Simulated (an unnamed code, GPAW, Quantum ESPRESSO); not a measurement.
# GaP: valence-band photoemission, part 3 of 9

What would valence photoemission of GaP look like, and what sets its shape?

unnamed code, Quantum ESPRESSO 7.5 and GPAW 26.7.0; DFT, PBEsol, plane-wave PAW, default files, scalar-relativistic (the session's first sound run).

So far, gap on the path (eV): step 2 (the base run, PBEsol) 1.47; step 3 (with spin–orbit coupling, PBEsol spin-orbit) 1.44; step 4 (with LDA) 1.44.

**5. Quantum ESPRESSO: self-consistent run**

This step: DFT, PBEsol, plane waves, ultrasoft GBRV pseudopotentials, scalar-relativistic (Quantum ESPRESSO 7.5).

The main run's cell is run in Quantum ESPRESSO, with other potentials, to see which digits hang on the program.

Contents of scf.in:

```
&control
  calculation = 'scf'
  prefix = 'pes'
  outdir = './tmp'
  pseudo_dir = './pp'
  tprnfor = .true.
  tstress = .true.
/
&system
  ibrav = 0
  nat = 2
  ntyp = 2
  ecutwfc = 40.0
  ecutrho = 200.0
  occupations = 'smearing'
  nbnd = 20
  smearing = 'fd'
  degauss = 0.00147
/
&electrons
  conv_thr = 2e-09
  mixing_beta = 0.5
  electron_maxstep = 120
/
ATOMIC_SPECIES
Ga 69.7230 ga_pbesol_v1.4.uspp.F.UPF
P 30.9738 p_pbesol_v1.5.uspp.F.UPF
CELL_PARAMETERS angstrom
 0.000000000 2.725250000 2.725250000
 2.725250000 0.000000000 2.725250000
 2.725250000 2.725250000 0.000000000
ATOMIC_POSITIONS crystal
Ga 0.000000000 0.000000000 0.000000000
P 0.750000000 0.750000000 0.750000000
K_POINTS automatic
10 10 10 0 0 0
```

Run with:

```console
$ OMP_NUM_THREADS=1 mpirun -n 2 pw.x -nk 2 -in scf.in > scf.out
```

The program printed:

```text
Program PWSCF v.7.5 starts

     This program is part of the open-source Quantum ESPRESSO suite
     for quantum simulation of materials; please cite
         "P. Giannozzi et al., J. Phys.:Condens. Matter 21 395502 (2009);
         "P. Giannozzi et al., J. Phys.:Condens. Matter 29 465901 (2017);
         "P. Giannozzi et al., J. Chem. Phys. 152 154105 (2020);
          URL
     in publications or presentations arising from this work. More details at

     Parallel version (MPI & OpenMP), running on       2 processor cores
     Number of MPI processes:                 2
     Threads/MPI process:                     1

     MPI processes distributed on     1 nodes
     46351 MiB available memory on the printing compute node when the environment starts

     Current dimensions of program PWSCF are:
     Max number of different atomic species (ntypx) = 10
     Max number of k-points (npk) =  40000
     Max angular momentum in pseudopotentials (lmaxx) =  4
     Message from routine setup:
     using ibrav=0 with symmetry is DISCOURAGED, use correct ibrav instead

     K-points division:     npool     =       2
     Subspace diagonalization in iterative solution of the eigenvalue problem:
     a serial algorithm will be used

     G-vector sticks info
     --------------------
     sticks:   dense  smooth     PW     G-vecs:    dense   smooth      PW
     Sum         745     583    187                13107     9377    1687

     Using Slab Decomposition

     bravais-lattice index     =            0
     lattice parameter (alat)  =       7.2832  a.u.
     unit-cell volume          =     273.1780 (a.u.)^3
     number of atoms/cell      =            2
     number of atomic types    =            2
     number of electrons       =        24.00
     number of Kohn-Sham states=           20
     kinetic-energy cutoff     =      40.0000  Ry
     charge density cutoff     =     200.0000  Ry
     scf convergence threshold =      2.0E-09
     mixing beta               =       0.5000
     number of iterations used =            8  plain     mixing
     Exchange-correlation= SLA  PW   PSX  PSC
                           (   1   4  10   8   0   0   0)

     celldm(1)=   7.283166  celldm(2)=   0.000000  celldm(3)=   0.000000
     celldm(4)=   0.000000  celldm(5)=   0.000000  celldm(6)=   0.000000

     crystal axes: (cart. coord. in units of alat)
               a(1) = (   0.000000   0.707107   0.707107 )
               a(2) = (   0.707107   0.000000   0.707107 )
               a(3) = (   0.707107   0.707107   0.000000 )

     reciprocal axes: (cart. coord. in units 2 pi/alat)
               b(1) = ( -0.707107  0.707107  0.707107 )
               b(2) = (  0.707107 -0.707107  0.707107 )
               b(3) = (  0.707107  0.707107 -0.707107 )

     PseudoPot. # 1 for Ga read from file:
     ./pp/ga_pbesol_v1.4.uspp.F.UPF
     Pseudo is Ultrasoft + core correction, Zval = 19.0
     Generated by new atomic code, or converted to UPF format
     Using radial grid of  871 points,  6 beta functions with:
                l(1) =   0
                l(2) =   0
                l(3) =   1
                l(4) =   1
                l(5) =   2
                l(6) =   2
     Q(r) pseudized with  8 coefficients,  rinner =    1.250   1.250   1.250
                                                       1.250   1.250

     PseudoPot. # 2 for P  read from file:
     ./pp/p_pbesol_v1.5.uspp.F.UPF
     Pseudo is Ultrasoft + core correction, Zval =  5.0
     Generated by new atomic code, or converted to UPF format
     Using radial grid of  903 points,  6 beta functions with:
                l(1) =   0
                l(2) =   0
                l(3) =   1
                l(4) =   1
                l(5) =   2
                l(6) =   2
     Q(r) pseudized with  8 coefficients,  rinner =    1.300   1.300   1.300
                                                       1.300   1.300

     atomic species   valence    mass     pseudopotential
     Ga               19.00    69.72300     Ga( 1.00)
     P                 5.00    30.97380     P ( 1.00)

     24 Sym. Ops. (no inversion) found

   Cartesian axes

     site n.     atom                  positions (alat units)
         1        Ga     tau(   1) = (   0.0000000   0.0000000   0.0000000  )
         2        P      tau(   2) = (   1.0606602   1.0606602   1.0606602  )

     number of k points=    47  Fermi-Dirac smearing, width (Ry)=  0.0015
                       cart. coord. in units 2pi/alat
        k(    1) = (   0.0000000   0.0000000   0.0000000), wk =   0.0020000
        k(    2) = (   0.0707107   0.0707107  -0.0707107), wk =   0.0160000
        k(    3) = (   0.1414214   0.1414214  -0.1414214), wk =   0.0160000
        k(    4) = (   0.2121320   0.2121320  -0.2121320), wk =   0.0160000
        k(    5) = (   0.2828427   0.2828427  -0.2828427), wk =   0.0160000
        k(    6) = (  -0.3535534  -0.3535534   0.3535534), wk =   0.0080000
        k(    7) = (   0.1414214  -0.0000000   0.0000000), wk =   0.0120000
        k(    8) = (   0.2121320   0.0707107  -0.0707107), wk =   0.0480000
        k(    9) = (   0.2828427   0.1414214  -0.1414214), wk =   0.0480000
        k(   10) = (   0.3535534   0.2121320  -0.2121320), wk =   0.0480000
        k(   11) = (  -0.2828427  -0.4242641   0.4242641), wk =   0.0480000
        k(   12) = (  -0.2121320  -0.3535534   0.3535534), wk =   0.0480000
        k(   13) = (  -0.1414214  -0.2828427   0.2828427), wk =   0.0480000
        k(   14) = (  -0.0707107  -0.2121320   0.2121320), wk =   0.0480000
        k(   15) = (   0.0000000  -0.1414214   0.1414214), wk =   0.0240000
        k(   16) = (   0.2828427  -0.0000000   0.0000000), wk =   0.0120000
[...]
k(   40) = (   0.0000000  -0.2828427   0.4242641), wk =   0.0480000
        k(   41) = (  -0.1414214  -0.5656854   0.7071068), wk =   0.0480000
        k(   42) = (  -0.0707107  -0.4949747   0.6363961), wk =   0.0960000
        k(   43) = (   0.0000000  -0.4242641   0.5656854), wk =   0.0480000
        k(   44) = (  -0.7071068   0.1414214   0.0000000), wk =   0.0240000
        k(   45) = (  -0.1414214  -0.4242641   0.7071068), wk =   0.0480000
        k(   46) = (  -0.0707107  -0.3535534   0.6363961), wk =   0.0480000
        k(   47) = (  -0.7071068   0.2828427   0.0000000), wk =   0.0240000

     Dense  grid:    13107 G-vectors     FFT dimensions: (  36,  36,  36)

     Smooth grid:     9377 G-vectors     FFT dimensions: (  30,  30,  30)

[...]
-86.2139 -86.2139 -86.2138  -6.8694  -6.8567  -6.8567  -6.7582  -6.7582
    -4.7578   6.4300   7.4784   7.4784   9.9586  11.6980  11.6980  11.7724
    16.8455  16.8512  16.8512  19.3898

          k = 0.1414 0.1414-0.1414 (  1173 PWs)   bands (ev):

   -86.2137 -86.2137 -86.2134  -6.8923  -6.8491  -6.8491  -6.7577  -6.7577
    -4.3771   4.6109   7.1398   7.1398   9.8778  12.1581  12.1581  13.0857
    16.4234  16.4234  17.5321  19.5920

          k = 0.2121 0.2121-0.2121 (  1164 PWs)   bands (ev):

   -86.2136 -86.2136 -86.2132  -6.9180  -6.8411  -6.8411  -6.7555  -6.7555
    -3.7939   2.8927   6.8090   6.8090   9.5415  12.3807  12.3807  14.6605
    16.8333  16.8333  17.1586  21.6615

          k = 0.2828 0.2828-0.2828 (  1161 PWs)   bands (ev):

   -86.2135 -86.2135 -86.2131  -6.9372  -6.8361  -6.8361  -6.7522  -6.7522
    -3.1402   1.5284   6.5852   6.5852   9.3007  12.3314  12.3314  15.6240
    17.5161  18.0619  18.0619  22.2140

          k =-0.3536-0.3536 0.3536 (  1170 PWs)   bands (ev):

   -86.2136 -86.2136 -86.2134  -6.9443  -6.8346  -6.8346  -6.7506  -6.7506
    -2.7957   0.9428   6.5074   6.5074   9.2172  12.2788  12.2788  15.7218
    18.3596  19.2085  19.2085  21.1280

          k = 0.1414-0.0000 0.0000 (  1195 PWs)   bands (ev):

   -86.2140 -86.2140 -86.2137  -6.8755  -6.8538  -6.8538  -6.7608  -6.7560
    -4.7142   6.4804   7.1798   7.1798  10.3994  11.0528  12.1027  12.1027
    16.0378  17.0783  17.4854  20.2794

          k = 0.2121 0.0707-0.0707 (  1175 PWs)   bands (ev):

   -86.2138 -86.2137 -86.2134  -6.8939  -6.8475  -6.8460  -6.7631  -6.7540
    -4.4166   5.0827   6.7806   6.8845  10.5369  11.2738  12.7012  12.9196
    15.5172  17.3439  18.0875  19.8244

          k = 0.2828 0.1414-0.1414 (  1175 PWs)   bands (ev):

[...]
16.1839  17.5599  18.0839  21.0993

          k = 0.3536 0.2121-0.2121 (  1162 PWs)   bands (ev):

[...]
17.2567  18.1554  18.5695  21.9200

          k =-0.2828-0.4243 0.4243 (  1170 PWs)   bands (ev):

[...]
17.5989  19.2069  19.3324  20.6115

          k =-0.2121-0.3536 0.3536 (  1167 PWs)   bands (ev):

[...]
17.7056  17.8029  19.7025  20.4604

          k =-0.1414-0.2828 0.2828 (  1162 PWs)   bands (ev):

[...]
16.3087  17.7497  18.7387  21.5343

          k =-0.0707-0.2121 0.2121 (  1173 PWs)   bands (ev):

[...]
15.7026  17.2455  18.3575  20.3208

          k = 0.0000-0.1414 0.1414 (  1175 PWs)   bands (ev):

[...]
16.0118  16.8784  17.7103  19.7551

          k = 0.2828-0.0000 0.0000 (  1170 PWs)   bands (ev):

[...]
14.9867  17.9424  19.0276  21.3441

          k = 0.3536 0.0707-0.0707 (  1167 PWs)   bands (ev):

[...]
k = 0.4243 0.1414-0.1414 (  1160 PWs)   bands (ev):

[...]
k =-0.2121-0.4950 0.4950 (  1164 PWs)   bands (ev):

[...]
k =-0.1414-0.4243 0.4243 (  1163 PWs)   bands (ev):

[...]
k =-0.0707-0.3536 0.3536 (  1167 PWs)   bands (ev):

[...]
k = 0.0000-0.2828 0.2828 (  1165 PWs)   bands (ev):

[...]
k = 0.4243 0.0000-0.0000 (  1166 PWs)   bands (ev):

[...]
k = 0.4950 0.0707-0.0707 (  1170 PWs)   bands (ev):

[...]
k =-0.1414-0.5657 0.5657 (  1166 PWs)   bands (ev):

[...]
k =-0.0707-0.4950 0.4950 (  1162 PWs)   bands (ev):

[...]
k =-0.0000-0.4243 0.4243 (  1165 PWs)   bands (ev):

[...]
k = 0.5657-0.0000 0.0000 (  1162 PWs)   bands (ev):

[...]
k =-0.0707-0.6364 0.6364 (  1162 PWs)   bands (ev):

[...]
k = 0.0000-0.5657 0.5657 (  1152 PWs)   bands (ev):

[...]
k =-0.7071 0.0000 0.0000 (  1162 PWs)   bands (ev):

[...]
k = 0.2828 0.1414 0.0000 (  1166 PWs)   bands (ev):

[...]
k = 0.3536 0.2121-0.0707 (  1166 PWs)   bands (ev):

[...]
k =-0.2828-0.4243 0.5657 (  1160 PWs)   bands (ev):

[...]
k =-0.2121-0.3536 0.4950 (  1168 PWs)   bands (ev):

[...]
k = 0.4243 0.1414-0.0000 (  1164 PWs)   bands (ev):

[...]
k =-0.2121-0.4950 0.6364 (  1169 PWs)   bands (ev):

[...]
k =-0.1414-0.4243 0.5657 (  1171 PWs)   bands (ev):

[...]
k =-0.0707-0.3536 0.4950 (  1161 PWs)   bands (ev):

[...]
k = 0.0000-0.2828 0.4243 (  1165 PWs)   bands (ev):

[...]
16.3454  18.8911  20.8300  21.2794

          k =-0.1414-0.5657 0.7071 (  1171 PWs)   bands (ev):

[...]
17.9668  20.0526  20.5869  21.9801

          k =-0.0707-0.4950 0.6364 (  1169 PWs)   bands (ev):

[...]
17.7431  19.7244  20.7404  22.2990

          k = 0.0000-0.4243 0.5657 (  1161 PWs)   bands (ev):

[...]
17.0342  18.3549  22.0887  22.9219

          k =-0.7071 0.1414 0.0000 (  1164 PWs)   bands (ev):

   -86.2136 -86.2135 -86.2132  -6.9742  -6.8020  -6.7978  -6.7864  -6.7395
    -1.8515   0.8955   4.5732   4.6218   9.9118  10.1141  16.6043  16.7433
    18.9952  19.4780  20.9103  21.0001

          k =-0.1414-0.4243 0.7071 (  1175 PWs)   bands (ev):

   -86.2137 -86.2136 -86.2134  -6.9573  -6.8219  -6.8041  -6.7738  -6.7480
    -2.1778   1.3730   3.9473   4.9152  11.6004  12.0816  12.9088  16.0506
    17.1187  19.0897  21.7147  22.2252

          k =-0.0707-0.3536 0.6364 (  1166 PWs)   bands (ev):

   -86.2135 -86.2135 -86.2134  -6.9584  -6.8225  -6.8015  -6.7725  -6.7498
    -1.9276   1.1287   3.7930   4.6774  11.7944  12.4309  13.4850  14.6149
    17.5874  19.9800  20.5699  22.4970

          k =-0.7071 0.2828 0.0000 (  1160 PWs)   bands (ev):

   -86.2135 -86.2134 -86.2133  -6.9627  -6.8179  -6.7988  -6.7762  -6.7473
    -1.7975   1.0167   4.0878   4.2228  11.6155  11.8184  14.3572  14.3680
    19.1197  19.4172  21.2103  21.3309

     the Fermi energy is     8.5741 ev

!    total energy              =    -430.52943304 Ry
     estimated scf accuracy    <          1.2E-10 Ry
     smearing contrib. (-TS)   =      -0.00000000 Ry
     internal energy E=F+TS    =    -430.52943304 Ry

     The total energy is F=E-TS. E is the sum of the following terms:
     one-electron contribution =    -396.45011253 Ry
     hartree contribution      =     206.43656101 Ry
     xc contribution           =     -53.90097788 Ry
     ewald contribution        =    -186.61490364 Ry

     convergence has been achieved in  11 iterations

     Forces acting on atoms (cartesian axes, Ry/au):

     atom    1 type  1   force =     0.00000000   -0.00000000    0.00000000
     atom    2 type  2   force =    -0.00000000    0.00000000    0.00000000

     Total force =     0.000000     Total SCF correction =     0.000000

     Computing stress (Cartesian axis) and pressure

          total   stress  (Ry/bohr**3)                   (kbar)     P=       -9.72
  -0.00006611  -0.00000000  -0.00000000           -9.72       -0.00       -0.00
  -0.00000000  -0.00006611  -0.00000000           -0.00       -9.72       -0.00
  -0.00000000  -0.00000000  -0.00006611           -0.00       -0.00       -9.72

     XML data file, charge density, pseudopotentials, collected wavefunctions

     Called by init_run:

     Called by electrons:

     Called by c_bands:

     Called by *egterg:

     Called by h_psi:

     General routines

     Parallel routines

=------------------------------------------------------------------------------=
   JOB DONE.
=------------------------------------------------------------------------------=
```

Numbers from this step:

| Property | Result |
| --- | --- |
| free energy | -5857.6513 eV |
| Fermi energy | 8.574 eV |
| pressure | -0.9720 GPa |
| gap on the k-mesh | 1.484 eV |

At this level the gap is 1.48 eV on the k-mesh of the self-consistent run, which can miss the band edges.

(Part 3 of 9 ends here.)

[Logs are printed without paths, hosts, clocks, repeated set-up lines and the standing remarks that a program may print on its own settings, such as how far it seeks lower states.]

[Hosts, paths, dates, database ids (printed as entryN), source tags and the programs' standing remarks are cut or masked in the printed files.]

[Maps of the electrostatic potential energy from the unnamed code leave out the sawtooth potential of an applied field or a dipole correction, so their vacuum need not be flat; work functions include it.]

[Peak lists hold at most the 14 tallest peaks of each spectrum; further lines can be left out.]
